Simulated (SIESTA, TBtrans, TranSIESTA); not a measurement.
# Green-function transport: 2 layers of MgO(001) between Fe(100) leads, part 4 of 4

The experiment to be met: epitaxial Fe/MgO/Fe(001) junctions reach 405 % at room temperature with 1.50 nm of MgO and 914 % at 3 K with 2.18 nm (Exceeding 400% tunnel magnetoresistance at room temperature in epitaxial Fe/MgO/Fe(001) junctions (2021), arXiv 2011.08739). Aim: the magnetoresistance of 2 layers of MgO(001) between Fe(100) leads. The current runs along the third cell vector; the first and last atoms are layers of the leads.

SIESTA 5.4.2, TranSIESTA 5.4.2 and TBtrans 5.4.2; PBE, numerical atomic orbitals (SZP), PseudoDojo norm-conserving files converted to PSML; Green functions with half-infinite leads (the session's first sound run).

So far, conductance (G₀): step 4 (transmission at zero bias, case parallel) 0.0675.

## (6) Self-consistent junction, 0 V, case antiparallel

This step: PBE, numerical atomic orbitals (SZP), PseudoDojo norm-conserving files converted to PSML; open system by non-equilibrium Green functions (TranSIESTA 5.4.2).

System of this step: 2 layers of MgO(001) between Fe(100) leads, antiparallel. The cell holds 20 atoms: 16 Fe, 2 O and 2 Mg. Cell: a = 2.830 Å, b = 2.830 Å, c = 27.645 Å, α = 90.0°, β = 90.0°, γ = 90.0°. Regions: left electrode layer, 6 atoms (6 Fe); scattering region, 8 atoms (4 Fe, 2 O and 2 Mg); right electrode layer, 6 atoms (6 Fe). The structure's axis is c.

Changed here: antiparallel.

Contents of DEV.fdf:

```
SystemLabel DEV
NumberOfAtoms 20
NumberOfSpecies 3
%block ChemicalSpeciesLabel
  1 26 Fe
  2 8 O
  3 12 Mg
%endblock ChemicalSpeciesLabel
LatticeConstant 1.0 Ang
%block LatticeVectors
  2.830000 0.000000 0.000000
  0.000000 2.830000 0.000000
  0.000000 0.000000 27.645000
%endblock LatticeVectors
AtomicCoordinatesFormat Ang
%block AtomicCoordinatesAndAtomicSpecies
  0.000000 0.000000 0.707500 1
  1.415000 1.415000 2.122500 1
  0.000000 0.000000 3.537500 1
  1.415000 1.415000 4.952500 1
  0.000000 0.000000 6.367500 1
  1.415000 1.415000 7.782500 1
  0.000000 0.000000 9.197500 1
  1.415000 1.415000 10.612500 1
  1.415000 1.415000 12.772500 2
  0.000000 0.000000 12.772500 3
  0.000000 0.000000 14.872500 2
  1.415000 1.415000 14.872500 3
  0.000000 0.000000 17.032500 1
  1.415000 1.415000 18.447500 1
  0.000000 0.000000 19.862500 1
  1.415000 1.415000 21.277500 1
  0.000000 0.000000 22.692500 1
  1.415000 1.415000 24.107500 1
  0.000000 0.000000 25.522500 1
  1.415000 1.415000 26.937500 1
%endblock AtomicCoordinatesAndAtomicSpecies
%block DM.InitSpin
  1 2.50
  2 2.50
  3 2.50
  4 2.50
  5 2.50
  6 2.50
  7 2.50
  8 2.50
  13 -2.50
  14 -2.50
  15 -2.50
  16 -2.50
  17 -2.50
  18 -2.50
  19 -2.50
  20 -2.50
%endblock DM.InitSpin
XC.Functional GGA
XC.Authors PBE
PAO.BasisSize SZP
PAO.EnergyShift 0.01 Ry
PAO.SplitNorm 0.15
Mesh.Cutoff 300 Ry
ElectronicTemperature 300 K
Spin polarized
MaxSCFIterations 200
SCF.MustConverge true
SCF.DM.Tolerance 0.002
SCF.H.Tolerance 0.03 eV
TS.SCF.DM.Tolerance 0.0001
TS.SCF.H.Tolerance 2.205e-04 Ry
SCF.Mixer.Method Pulay
SCF.Mixer.Weight 0.05
SCF.Mixer.History 10
WriteMullikenPop 1
%block kgrid.MonkhorstPack
  10 0 0 0.0
  0 10 0 0.0
  0 0 2 0.0
%endblock kgrid.MonkhorstPack
%block TS.Elecs
  Left
  Right
%endblock TS.Elecs
%block TS.Elec.Left
  HS ELEC.TSHS
  DM-init bulk
  chemical-potential Left
  semi-inf-direction -A3
  electrode-position 1
  bulk true
  Eta 0.0001 eV
  Out-of-core true
  tbt.Out-of-core false
%endblock TS.Elec.Left
%block TS.Elec.Right
  HS ELECR.TSHS
  DM-init bulk
  chemical-potential Right
  semi-inf-direction +A3
  electrode-position end -1
  bulk true
  Eta 0.0001 eV
  Out-of-core true
  tbt.Out-of-core false
%endblock TS.Elec.Right
%block TS.ChemPots
  Left
  Right
%endblock TS.ChemPots
%block TS.ChemPot.Left
  mu V/2
  contour.eq
    begin
      C-Left
      T-Left
    end
%endblock TS.ChemPot.Left
%block TS.Contour.C-Left
  part circle
  from -110.0 eV + V/2 to -10 kT + V/2
  points 40
  method g-legendre
%endblock TS.Contour.C-Left
%block TS.Contour.T-Left
  part tail
  from prev to inf
  points 10
  method g-fermi
%endblock TS.Contour.T-Left
%block TS.ChemPot.Right
  mu -V/2
  contour.eq
    begin
      C-Right
      T-Right
    end
%endblock TS.ChemPot.Right
%block TS.Contour.C-Right
  part circle
  from -110.0 eV - V/2 to -10 kT - V/2
  points 40
  method g-legendre
%endblock TS.Contour.C-Right
%block TS.Contour.T-Right
  part tail
  from prev to inf
  points 10
  method g-fermi
%endblock TS.Contour.T-Right
TS.Elecs.Neglect.Principal true
TS.Contours.Eq.Pole 2.5 eV
%block TS.Contours.nEq
  neq
%endblock TS.Contours.nEq
%block TS.Contour.nEq.neq
  part line
  from -|V|/2 - 5 kT to |V|/2 + 5 kT
  delta 0.02 eV
  method mid-rule
%endblock TS.Contour.nEq.neq
Diag.ParallelOverK true
SaveElectrostaticPotential true
DM.UseSaveDM true
SolutionMethod transiesta
TS.Voltage 0 eV
TS.SCF.dQ.Converge false
TS.Contours.nEq.Eta 0.005 eV
```

The run is started by

```
> OMP_NUM_THREADS=1 mpirun -n 4 siesta DEV.fdf > antiparallel.scf0.out
```

What it wrote:

```text
[...]
initatomlists: Number of atoms, orbitals, and projectors:     20   242   330
siesta: k-grid: Number of k-points = 116
ts: Voltage                                         =    0.0000 Volts
Attempting to read DM, EDM from TSDE file... Failed...
Attempting to read DM from file... Failed...
InitMesh: MESH = 30 x 30 x 300 = 270000
[...]
iscf     Eharris(eV)        E_KS(eV)     FreeEng(eV)     dDmax    Ef(eV) dHmax(eV)
[...]
ts-scf:   49   -75294.976002   -75294.964133   -75294.964133  0.000180 -3.902068  0.011882
[...]
ts-scf:   51   -75294.962942   -75294.963615   -75294.963615  0.000036 -3.902068  0.003562
ts-q:    95.607    95.568     0.424    95.568     0.424  0.218E-01  0.564E-04
ts-scf:   52   -75294.961740   -75294.962682   -75294.962682  0.000040 -3.902068  0.002337
[...]
SCF Convergence by DM+H criterion
max |DM_out - DM_in|         :     0.0000396546
max |H_out - H_in|      (eV) :     0.0023368257
     Q(TS) - Q(dev)          :     0.0217766318
SCF cycle converged after 52 iterations
Total charge                  [Q]  :    144.01092    144.01086    288.02178
Excess charge                [dQ]  :  2.17766E-02
siesta:         Total =  -58680.353066
siesta:         Fermi =      -3.902068
Job completed
```

Wall time 10 min (4 MPI ranks of Arm Neoverse V1, shared host); peak memory 0.93 GiB.

Numbers from this step:

| Property | Result |
| --- | --- |
| orbitals | 242 |
| excess charge of the open region | 0.0218 e |

Mulliken moment by atom:

| atom | Mulliken moment (μB) |
| --- | --- |
| Fe1 | 2.14 |
| Fe2 | 2.14 |
| Fe3 | 2.14 |
| Fe4 | 2.14 |
| Fe5 | 2.16 |
| Fe6 | 2.20 |
| Fe7 | 2.55 |
| Fe8 | 3.07 |
| O9 | 0.04 |
| Mg10 | -0.09 |
| O11 | -0.04 |
| Mg12 | 0.09 |
| Fe13 | -3.07 |
| Fe14 | -2.55 |
| Fe15 | -2.20 |
| Fe16 | -2.16 |
| Fe17 | -2.14 |
| Fe18 | -2.14 |
| Fe19 | -2.14 |
| Fe20 | -2.14 |

The open region is not held to a fixed charge; it ends 0.022 electron over neutrality, which is small. The largest force on an atom between the electrode layers and over 3 Å from them is 1.2 eV/Å, so this geometry lies well off its minimum at this level.

## (7) T(E) at 0 V, case antiparallel

This step: PBE, numerical atomic orbitals (SZP), PseudoDojo norm-conserving files converted to PSML; open system by non-equilibrium Green functions (TBtrans 5.4.2).

Contents of TBT.fdf:

```
TS.Voltage 0 eV
%block TBT.k
  18 0 0 0.0
  0 18 0 0.0
  0 0 1 0.0
%endblock TBT.k
%block TBT.Contour.line
  from -1.02 eV to 1.02 eV
  delta 0.04 eV
  method mid-rule
%endblock TBT.Contour.line
TBT.T.Bulk true
TBT.DOS.Gf true
TBT.T.Eig 0
TBT.Elecs.Eta 0.0001 eV
%include DEV.fdf
```

The run is started by

```
> OMP_NUM_THREADS=1 mpirun -n 4 tbtrans TBT.fdf > antiparallel.tbt0.out
```

What it wrote:

```text
[set-up: chosen lines alone; mixer, timer, moment and ruler lines and repeats of a warning are left out throughout]
                           *  WELCOME TO TBtrans  *
reinit: Reading from file TBT.fdf
reinit: System Label: DEV
tbt: Number of transport k-points = 164
tbt: Electronic temperature (reference)             =  300.0000 K
tbt: No applied bias
tbt:           >> Electrodes <<
tbt: >> Left
tbt:   Chemical shift                               =    0.000000 eV
tbt:   Electronic temperature                       =  300.000000 K
[...]
Left principal cell is perfect!
 Right principal cell is perfect!
Region (8): [A]-device
  [ 7 -- 14 ]
  [ 1 -- 6 ]
  [ 15 -- 20 ]
  [ 10 -- 14 ]
Region (2): [TRI] device region
tbt: [memory] sum of electrode and sparse: 6.042 MB
tbt: Estimated file size of DEV.TBT_UP.nc: 7.827 MB
[...]
Currents (ensure entire Fermi function window):
Left -> Right, V [V] / I [A]:  0.00000     V /  0.00000     A
Left -> Right, V [V] / P [W]:  0.00000     V /  0.00000     W
[...]
tbt: Estimated file size of DEV.TBT_DN.nc: 7.827 MB
[...]
Currents (ensure entire Fermi function window):
Left -> Right, V [V] / I [A]:  0.00000     V /  0.00000     A
Left -> Right, V [V] / P [W]:  0.00000     V /  0.00000     W
```

Wall time 3.6 min (4 MPI ranks); peak memory 0.26 GiB.

This step gave:

* transmission of spin up: 0.02489
* transmission of spin down: 0.02489
* conductance: 0.02017 G₀
* conductance per area: 1.95e13 S/m²

Each spin. Transmission, up = down against energy, zero at the Fermi level:

```csv
energy (eV),"transmission, up = down"
-1.000,0.00804
-0.960,0.00815
-0.880,0.0145
-0.840,0.0133
-0.800,0.0147
-0.720,0.0140
-0.680,0.0162
-0.640,0.0166
-0.560,0.0143
-0.520,0.0124
-0.440,0.00941
-0.400,0.00886
-0.360,0.00939
-0.280,0.00849
-0.240,0.00783
-0.200,0.00811
-0.120,0.0119
-0.080,0.0176
-0.040,0.0222
0.000,0.0249
0.040,0.0221
0.080,0.00232
0.120,0.00424
0.160,0.00426
0.200,0.00162
0.240,0.00198
0.280,0.00197
0.360,0.00244
0.400,0.00254
0.440,0.00280
0.520,0.00407
0.560,0.00513
0.640,0.00598
0.680,0.00628
0.720,0.00697
0.800,0.0110
0.840,0.0113
0.880,0.0118
0.960,0.0130
1.000,0.0138
```

The conductance is 0.0202 G0, 0.30 times that of the case parallel. That is a thermal mean; T at the Fermi level itself gives 0.0249 G0, and T(E) is not smooth near it. Per area that is a resistance of 0.0512 Ω µm².

## (8) Magnetoresistance

This step: magnetoresistance from the two alignments (SIESTA post-processed).

The two alignments give the magnetoresistance, (G parallel − G antiparallel) / G antiparallel.

This step gave:

| Item | Value |
| --- | --- |
| conductance, parallel | 0.06753 G₀ |
| conductance, antiparallel | 0.02017 G₀ |
| magnetoresistance | 234.7 % |

## (9) Summary of results

| Quantity | Value |
| --- | --- |
| conductance, parallel | 0.0675 G₀ |
| conductance, antiparallel | 0.0202 G₀ |
| magnetoresistance | 235 % |

Turning one lead's moments takes the conductance from 0.0675 to 0.0202 G0, a magnetoresistance of (0.06753 − 0.02017) / 0.02017 = 235 %. Against the measured 405 to 914 %, the computed 235 % is smaller; this barrier is thinner than the samples' or passes states at interface resonances, which this mesh samples only roughly. In the case parallel the junction passes 4.9 % of what the lead's channels allow. Its spin polarisation (up − down)/(up + down) at the Fermi level is -22 %, and it runs from -22 to 68 % within 0.08 eV. The geometry stands as built, unrelaxed; at zero bias the first case bears forces up to 1.2 eV/Å on atoms away from the electrode layers. In the case antiparallel T(E), summed over spins, doesn't run one way near the Fermi level; it lies from 0.0046 to 0.050 within 0.08 eV. The transverse mesh and the energy step were not refined, so the conductance is not shown to be converged. TranSIESTA warns that the electrodes have fewer than the 20 k-points along the current that it recommends. The barrier is strained to the lead's lattice, with one termination and registry; semilocal functionals give it too small a gap. Moments are collinear throughout. Of the session's 8 records, 1 is not shown: repeated electrode runs and relaxations, cycles of the same form as earlier ones, some side tests of settings, or summaries that rest on unsound runs.

[Logs are printed without paths, hosts, clocks, repeated set-up lines and the standing remarks that a program may print on its own settings, such as how far it seeks lower states.]

[Hosts, paths, dates, database ids (printed as entryN), source tags and the programs' standing remarks are cut or masked in the printed files.]

[The hand estimate by Mott's formula is printed only where it lies within 25 % of the full integral.]
